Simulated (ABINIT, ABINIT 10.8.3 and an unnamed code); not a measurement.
# MgF2 (Sellaite): one GW calculation in two programs

At matched settings, how closely do two programs agree for MgF2 (Sellaite)?

Calculated with ABINIT 10.8.3 and the unnamed code; PBE and many-body steps on it, plane waves.

## 1. Set-up

Symmetry: P4_2/mnm, No. 136, tetragonal system. Conventional cell: a = 4.625 Å, b = 4.625 Å, c = 3.052 Å, α = 90.00°, β = 90.00°, γ = 90.00°. Nearest to Mg lie 6 F at 1.98 to 2.00 Å. Nearest to F lie 3 Mg at 1.98 to 2.00 Å. Farther neighbours and most contacts between anions are not listed.

Coordinates:

```cif
data_structure
_symmetry_space_group_name_H-M 'P 1'
_symmetry_Int_Tables_number 1
_cell_length_a 4.6250
_cell_length_b 4.6250
_cell_length_c 3.0520
_cell_angle_alpha 90.000
_cell_angle_beta 90.000
_cell_angle_gamma 90.000
_cell_volume 65.28
loop_
_atom_site_label
_atom_site_type_symbol
_atom_site_fract_x
_atom_site_fract_y
_atom_site_fract_z
_atom_site_occupancy
Mg1 Mg 0.00000 0.00000 0.00000 1
Mg2 Mg 0.50000 0.50000 0.50000 1
F3 F 0.30300 0.30300 0.00000 1
F4 F 0.19700 0.80300 0.50000 1
F5 F 0.69700 0.69700 0.00000 1
F6 F 0.80300 0.19700 0.50000 1
```

The cell and positions come from the Crystallography Open Database and are kept as given unless a step says otherwise.

## 2. Empty states on the mesh, 4×4×4 mesh, 226 bands

This step: ABINIT 10.8.3; DFT, PBE, plane waves, norm-conserving pseudopotentials.

The sums over transitions need many empty states on a uniform mesh; this step solves for them.

The input, run.abi:

```
acell 3*1.0 Angstrom
rprim 
  4.625000000000 0.000000000000 0.000000000000
  0.000000000000 4.625000000000 0.000000000000
  0.000000000000 0.000000000000 3.052000000000
ntypat 2
znucl 12 9
natom 6
typat 1 1 2 2 2 2
xred 
  0.000000000000 0.000000000000 0.000000000000
  0.500000000000 0.500000000000 0.500000000000
  0.303000000000 0.303000000000 0.000000000000
  0.197000000000 0.803000000000 0.500000000000
  0.697000000000 0.697000000000 0.000000000000
  0.803000000000 0.197000000000 0.500000000000
pp_dirpath "pseudos"
pseudos "Mg.upf, F.upf"
ecut 38
ngkpt 4 4 4
nshiftk 1
shiftk 0 0 0
kptopt 1
chksymbreak 0
irdden 1
istwfk *1
nband 226
prtvol 0
optdriver 6
gwr_task "HDIAGO"
paral_kgb 0
occopt 1
indata_prefix "in"
outdata_prefix "out"
tmpdata_prefix "tmp"
```

On the command line:

```bash
OMP_NUM_THREADS=1 mpirun -n 4 abinit run.abi > log
```

Output:

```text
.Version 10.8.3 of ABINIT. v10.8.2 released Aug 2026.

 Symmetries : space group P4_2/m n m (#136); Bravais tP (primitive tetrag.)
[... echo of the input left out ...]
== DATASET  1 ==================================================================
-   mpi_nproc: 4, omp_nthreads: 1 (-1 if OMP is not activated)

--- !DatasetInfo
iteration_state: {dtset: 1, }
dimensions: {natom: 6, nkpt: 18, mband: 226, nsppol: 1, nspinor: 1, nspden: 1, mpw: 4960, }
cutoff_energies: {ecut:  38.0, pawecutdg:  -1.0, }
[...]
Direct band gap semiconductor
 Fundamental gap:     7.151 (eV)
   VBM:     0.068 (eV) at k: [ 0.0000E+00,  0.0000E+00,  0.0000E+00]
   CBM:     7.219 (eV) at k: [ 0.0000E+00,  0.0000E+00,  0.0000E+00]
 Direct gap:         7.151 (eV) at k: [ 0.0000E+00,  0.0000E+00,  0.0000E+00]

== END DATASET(S) ==============================================================
================================================================================

 -outvars: echo values of variables after computation  --------
           etotal      0.0000000000E+00
            nband         226
             nkpt          18
          spgroup         136
 [... the other variables as echoed above ...]

 Calculation completed.
```

It took 6.3 min on 4 MPI ranks of Arm Neoverse V1, shared host; peak memory 5.5 GiB; 25 min of CPU time.

Numbers from this step:

```yaml
gap: 7.151 eV
k_of_the_valence_top: 0, 0, 0
k_of_the_conduction_bottom: 0, 0, 0
least_direct_gap: 7.151 eV
k_points_computed: 18
lowest_point_of_the_top_converged_band_above_the_valence_top: 113.2804 eV
```

On this mesh the gap is 7.151 eV.

The density comes from a self-consistent run that is not shown.

## 3. Screening, 4×4×4 mesh, 103 bands, screening to 141.5 eV

The RPA dielectric matrix is built and inverted for each q.

This step: RPA screening on PBE, plane waves, norm-conserving pseudopotentials.

run.abi, as its differences from that of step 2:

```diff
@@ -24,10 +24,11 @@
 chksymbreak 0
-irdden 1
 istwfk *1
-nband 226
-prtvol 0
-optdriver 6
-gwr_task "HDIAGO"
-paral_kgb 0
 occopt 1
+irdwfk 1
+optdriver 3
+nband 103
+ecuteps 5.2
+inclvkb 2
+awtr 1
+symchi 1
 indata_prefix "in"
```

Output:

```text
.Version 10.8.3 of ABINIT. v10.8.2 released Aug 2026.

 Symmetries : space group P4_2/m n m (#136); Bravais tP (primitive tetrag.)
[... echo of the input left out ...]
== DATASET  1 ==================================================================
-   mpi_nproc: 4, omp_nthreads: 1 (-1 if OMP is not activated)

--- !DatasetInfo
iteration_state: {dtset: 1, }
dimensions: {natom: 6, nkpt: 18, mband: 103, nsppol: 1, nspinor: 1, nspden: 1, mpw: 4960, }
cutoff_energies: {ecut:  38.0, pawecutdg:  -1.0, }
electrons: {nelect:   4.80000000E+01, charge:   0.00000000E+00, occopt:   1.00000000E+00, tsmear:   1.00000000E-02, }

 SCREENING: Calculation of the susceptibility and dielectric matrices

 Based on a program developped by R.W. Godby, V. Olevano, G. Onida, and L. Reining.
 Incorporated in ABINIT by V. Olevano, G.-M. Rignanese, and M. Torrent.
.Using double precision arithmetic ; gwpc =  8

[... cell and pseudopotentials left out ...]
--------------------------------------------------------------------------------

 ==== K-mesh for the wavefunctions ====
 Number of points in the irreducible wedge :    18
[... list of points left out ...]
 Together with 16 symmetry operations and time-reversal symmetry
 yields    64 points in the full Brillouin Zone.

 ==== Q-mesh for the screening function ====
 Number of points in the irreducible wedge :    18
[... list of points left out ...]
 Together with 16 symmetry operations and time-reversal symmetry
 yields    64 points in the full Brillouin Zone.

 setmesh: FFT mesh size selected  =    36x   36x   24
          total number of points  =        31104

 vcoul_init : cutoff-mode = AUXILIARY_FUNCTION
 q-points for optical limit:   1
     1)      0.000010    0.000020    0.000030

- screening: taking advantage of time-reversal symmetry
- Maximum band index for partially occupied states nbvw = 24
- Remaining bands to be divided among processors   nbcw = 79
- Number of bands treated by each node ~19

 Number of electrons calculated from density =   48.0000; Expected =   48.0000
 average of density, n =  0.108952
 r_s =    1.2988
 omega_plasma =   31.8401 [eV]

 calculating chi0 at frequencies [eV] :
  1    0.000000E+00    0.000000E+00
  2    0.000000E+00    3.184006E+01

--------------------------------------------------------------------------------
  q-point number  1        q = ( 0.000000, 0.000000, 0.000000) [r.l.u.]
--------------------------------------------------------------------------------
[... chi0 elements left out ...]
 For q-point:  0.000010 0.000020 0.000030
  dielectric constant =   1.9413
  dielectric constant without local fields =   2.0348

  Average fulfillment of the sum rule on Im[epsilon] for q-point    1 :     41.63  [%]
[... wings left out ...]
  q-point number  2        q = ( 0.250000, 0.000000, 0.000000) [r.l.u.]
--------------------------------------------------------------------------------
[... chi0 elements left out ...]
  Average fulfillment of the sum rule on Im[epsilon] for q-point    2 :     52.95  [%]

 [... 16 further q-points ...]
```

It took 3.3 min on 4 MPI ranks; peak memory 2.1 GiB; 13 min of CPU time.

This step gave:

```yaml
eps_infinity_with_local_fields_on_this_mesh_along_the_program_s_q_direction: 1.941
the_same_without_local_fields: 2.035
plasma_frequency: 31.84 eV
plane_waves_in_the_screening_matrix: 257
```

Local fields lower ε∞ by 5 %. On a Γ-centred mesh this coarse the value itself is usually too large, while a short band sum pulls it down.

## 4. ABINIT, norm-conserving, Godby-Needs plasmon pole

The self-energy is evaluated for the states that the input lists, and the levels follow from it, in one-shot runs by the linearised quasiparticle equation.

This step: G0W0 on PBE, plane waves, norm-conserving pseudopotentials.

run.abi, as its differences from that of step 3:

```diff
@@ -27,8 +27,15 @@
 irdwfk 1
-optdriver 3
+optdriver 4
 nband 103
+gwcalctyp 0
+ecutsigx 38
+symsigma 1
+nkptgw 1
+kptgw 
+  0.0000000000 0.0000000000 0.0000000000
+bdgw 
+  22 27
 ecuteps 5.2
-inclvkb 2
-awtr 1
-symchi 1
+irdscr 1
+ppmodel 1
 indata_prefix "in"
```

Output:

```text
.Version 10.8.3 of ABINIT. v10.8.2 released Aug 2026.

 Symmetries : space group P4_2/m n m (#136); Bravais tP (primitive tetrag.)
[... echo of the input left out ...]
== DATASET  1 ==================================================================
-   mpi_nproc: 4, omp_nthreads: 1 (-1 if OMP is not activated)

--- !DatasetInfo
iteration_state: {dtset: 1, }
dimensions: {natom: 6, nkpt: 18, mband: 103, nsppol: 1, nspinor: 1, nspden: 1, mpw: 4960, }
cutoff_energies: {ecut:  38.0, pawecutdg:  -1.0, }
electrons: {nelect:   4.80000000E+01, charge:   0.00000000E+00, occopt:   1.00000000E+00, tsmear:   1.00000000E-02, }

 SIGMA: Calculation of the GW corrections

 Based on a program developped by R.W. Godby, V. Olevano, G. Onida, and L. Reining.
 Incorporated in ABINIT by V. Olevano, G.-M. Rignanese, and M. Torrent.
.Using double precision arithmetic ; gwpc =  8

[... cell and pseudopotentials left out ...]
--------------------------------------------------------------------------------

 ==== K-mesh for the wavefunctions ====
 Number of points in the irreducible wedge :    18
[... list of points left out ...]
 Together with 16 symmetry operations and time-reversal symmetry
 yields    64 points in the full Brillouin Zone.

 ==== Q-mesh for screening function ====
 Number of points in the irreducible wedge :    18
[... list of points left out ...]
 Together with 16 symmetry operations and time-reversal symmetry
 yields    64 points in the full Brillouin Zone.

 vcoul_init : cutoff-mode = AUXILIARY_FUNCTION
 q-points for optical limit:   1
     1)      0.000010    0.000020    0.000030
 setmesh: FFT mesh size selected  =    50x   50x   36
          total number of points  =        90000

 Number of electrons calculated from density =   48.0000; Expected =   48.0000
 average of density, n =  0.108952
 r_s =    1.2988
 omega_plasma =   31.8401 [eV]

 === KS Band Gaps ===
  >>>> For spin  1
   Minimum direct gap =   7.1515 [eV], located at k-point      :   0.0000  0.0000  0.0000
   Fundamental gap    =   7.1515 [eV], Top of valence bands at :   0.0000  0.0000  0.0000
                                       Bottom of conduction at :   0.0000  0.0000  0.0000
 SIGMA fundamental parameters:
 PLASMON POLE MODEL  1
 number of plane-waves for SigmaX                 4905
 number of plane-waves for SigmaC and W            257
 number of plane-waves for wavefunctions          4905
 number of bands                                   103
 number of independent spin polarizations            1
 number of spinorial components                      1
 number of k-points in IBZ                          18
 number of q-points in IBZ                          18
 number of symmetry operations                      16
 number of k-points in BZ                           64
 number of q-points in BZ                           64
 number of frequencies for dSigma/dE                 9
 frequency step for dSigma/dE [eV]                0.25
 number of omega for Sigma on real axis              0
 max omega for Sigma on real axis  [eV]           0.00
 zcut for avoiding poles [eV]                     0.10

 EPSILON^-1 parameters (SCR file):
 dimension of the eps^-1 matrix on file            257
 dimension of the eps^-1 matrix used               257
 number of plane-waves for wavefunctions          4905
 number of bands                                   103
 number of q-points in IBZ                          18
 number of frequencies                               2
 number of real frequencies                          1
 number of imag frequencies                          1

 matrix elements of self-energy operator (all in [eV])

 Perturbative Calculation

--- !SelfEnergy_ee
iteration_state: {dtset: 1, }
kpoint     : [   0.000,    0.000,    0.000, ]
spin       : 1
KS_gap     :    7.151
QP_gap     :   11.135
Delta_QP_KS:    3.984
data: !SigmaeeData |
     Band     E0 <VxcDFT>   SigX SigC(E0)      Z dSigC/dE  Sig(E)    E-E0       E
       22  -0.260 -23.179 -30.856   4.852   0.836  -0.196 -25.541  -2.361  -2.621
       23  -0.260 -23.179 -30.856   4.852   0.836  -0.196 -25.541  -2.361  -2.621
       24   0.068 -23.230 -31.033   4.954   0.835  -0.198 -25.608  -2.378  -2.310
       25   7.219 -11.043  -6.580  -2.680   0.901  -0.110  -9.438   1.606   8.825
       26  12.373 -10.209  -5.029  -2.981   0.899  -0.112  -8.231   1.978  14.351
       27  12.373 -10.209  -5.029  -2.981   0.899  -0.112  -8.231   1.978  14.351

== END DATASET(S) ==============================================================
================================================================================

 -outvars: echo values of variables after computation  --------
           etotal      0.0000000000E+00
            nband         103
             nkpt          18
          spgroup         136
 [... the other variables as echoed above ...]

 Calculation completed.
```

Run time: 13 s. Hardware: 4 MPI ranks; peak memory 1.6 GiB.

Numbers from this step:

```yaml
g0w0_gap_on_the_points_computed: 11.13 eV
starting_gap_on_the_mesh: 7.151 eV
k_of_the_valence_top: 0, 0, 0
k_of_the_conduction_bottom: 0, 0, 0
z_at_the_valence_top: 0.835
z_at_the_conduction_bottom: 0.901
least_direct_g0w0_gap_on_the_computed_points: 11.13 eV
```

The gap on the mesh goes from 7.15 eV to 11.13 eV, a correction of +3.98 eV.

## 5. Screening, 4×4×4 mesh, 103 bands, screening to 141.5 eV

This step: RPA screening on PBE, plane waves, norm-conserving pseudopotentials.

run.abi, as its differences from that of step 4:

```diff
@@ -27,15 +27,14 @@
 irdwfk 1
-optdriver 4
+optdriver 3
 nband 103
-gwcalctyp 0
-ecutsigx 38
-symsigma 1
-nkptgw 1
-kptgw 
-  0.0000000000 0.0000000000 0.0000000000
-bdgw 
-  22 27
 ecuteps 5.2
-irdscr 1
-ppmodel 1
+inclvkb 2
+awtr 1
+symchi 1
+gwcalctyp 2
+nfreqre 16
+freqremax 40 eV
+nfreqim 8
+spmeth 1
+nomegasf 120
 indata_prefix "in"
```

Output:

```text
.Version 10.8.3 of ABINIT. v10.8.2 released Aug 2026.

 Symmetries : space group P4_2/m n m (#136); Bravais tP (primitive tetrag.)
[... echo of the input left out ...]
== DATASET  1 ==================================================================
-   mpi_nproc: 4, omp_nthreads: 1 (-1 if OMP is not activated)

--- !DatasetInfo
iteration_state: {dtset: 1, }
dimensions: {natom: 6, nkpt: 18, mband: 103, nsppol: 1, nspinor: 1, nspden: 1, mpw: 4960, }
cutoff_energies: {ecut:  38.0, pawecutdg:  -1.0, }
electrons: {nelect:   4.80000000E+01, charge:   0.00000000E+00, occopt:   1.00000000E+00, tsmear:   1.00000000E-02, }

 SCREENING: Calculation of the susceptibility and dielectric matrices

 Based on a program developped by R.W. Godby, V. Olevano, G. Onida, and L. Reining.
 Incorporated in ABINIT by V. Olevano, G.-M. Rignanese, and M. Torrent.
.Using double precision arithmetic ; gwpc =  8

[... cell and pseudopotentials left out ...]
--------------------------------------------------------------------------------

 ==== K-mesh for the wavefunctions ====
 Number of points in the irreducible wedge :    18
[... list of points left out ...]
 Together with 16 symmetry operations and time-reversal symmetry
 yields    64 points in the full Brillouin Zone.

 ==== Q-mesh for the screening function ====
 Number of points in the irreducible wedge :    18
[... list of points left out ...]
 Together with 16 symmetry operations and time-reversal symmetry
 yields    64 points in the full Brillouin Zone.

 setmesh: FFT mesh size selected  =    36x   36x   24
          total number of points  =        31104

 vcoul_init : cutoff-mode = AUXILIARY_FUNCTION
 q-points for optical limit:   1
     1)      0.000010    0.000020    0.000030

- screening: taking advantage of time-reversal symmetry
- Maximum band index for partially occupied states nbvw = 24
- Remaining bands to be divided among processors   nbcw = 79
- Number of bands treated by each node ~19

 Number of electrons calculated from density =   48.0000; Expected =   48.0000
 average of density, n =  0.108952
 r_s =    1.2988
 omega_plasma =   31.8401 [eV]

 calculating chi0 at frequencies [eV] :
  1    0.000000E+00    0.000000E+00
  2    2.666667E+00    0.000000E+00
  3    5.333333E+00    0.000000E+00
[...]
23    0.000000E+00    8.109110E+01
 24    0.000000E+00    1.141771E+02

--------------------------------------------------------------------------------
  q-point number  1        q = ( 0.000000, 0.000000, 0.000000) [r.l.u.]
--------------------------------------------------------------------------------
[... chi0 elements left out ...]
  [... further frequencies ...]

 No. of calculated frequencies >  15, stop printing
 For q-point:  0.000010 0.000020 0.000030
  dielectric constant =   1.9430
  dielectric constant without local fields =   2.0367

  Average fulfillment of the sum rule on Im[epsilon] for q-point    1 :     41.63  [%]
[... wings left out ...]
  q-point number  2        q = ( 0.250000, 0.000000, 0.000000) [r.l.u.]
--------------------------------------------------------------------------------
[... chi0 elements left out ...]
  [... further frequencies ...]

 No. of calculated frequencies >  15, stop printing
  Average fulfillment of the sum rule on Im[epsilon] for q-point    2 :     52.95  [%]

 [... 16 further q-points ...]
```

It took 5.2 min on 4 MPI ranks; peak memory 2.6 GiB.

Numbers from this step:

```yaml
eps_infinity_with_local_fields_on_this_mesh_along_the_program_s_q_direction: 1.943
the_same_without_local_fields: 2.037
plasma_frequency: 31.84 eV
plane_waves_in_the_screening_matrix: 257
```

(Continued in part 2 of 2.)

[Paths, hosts, dates, memory and timing lines, banners, echoed tables and standing remarks are left out of the program output.]

[Logs are printed without paths, hosts, clocks, repeated set-up lines and the standing remarks that a program may print on its own settings, such as how far it seeks lower states.]

[Runs of the session that timed out or met a known fault of the program may be left out.]

[Hosts, paths, dates, database ids (printed as entryN), source tags and the programs' standing remarks are cut or masked in the printed files.]

[G0W0 gaps are taken among the corrected bands and points alone; a level outside them can change the order at an edge.]

[Where the unnamed code stands beside ABINIT at settings called matched, ABINIT's density can come from a denser mesh and the files from another edition; pairs whose starting gaps differed by over 0.03 eV were left out, so agreement reads better than it is.]
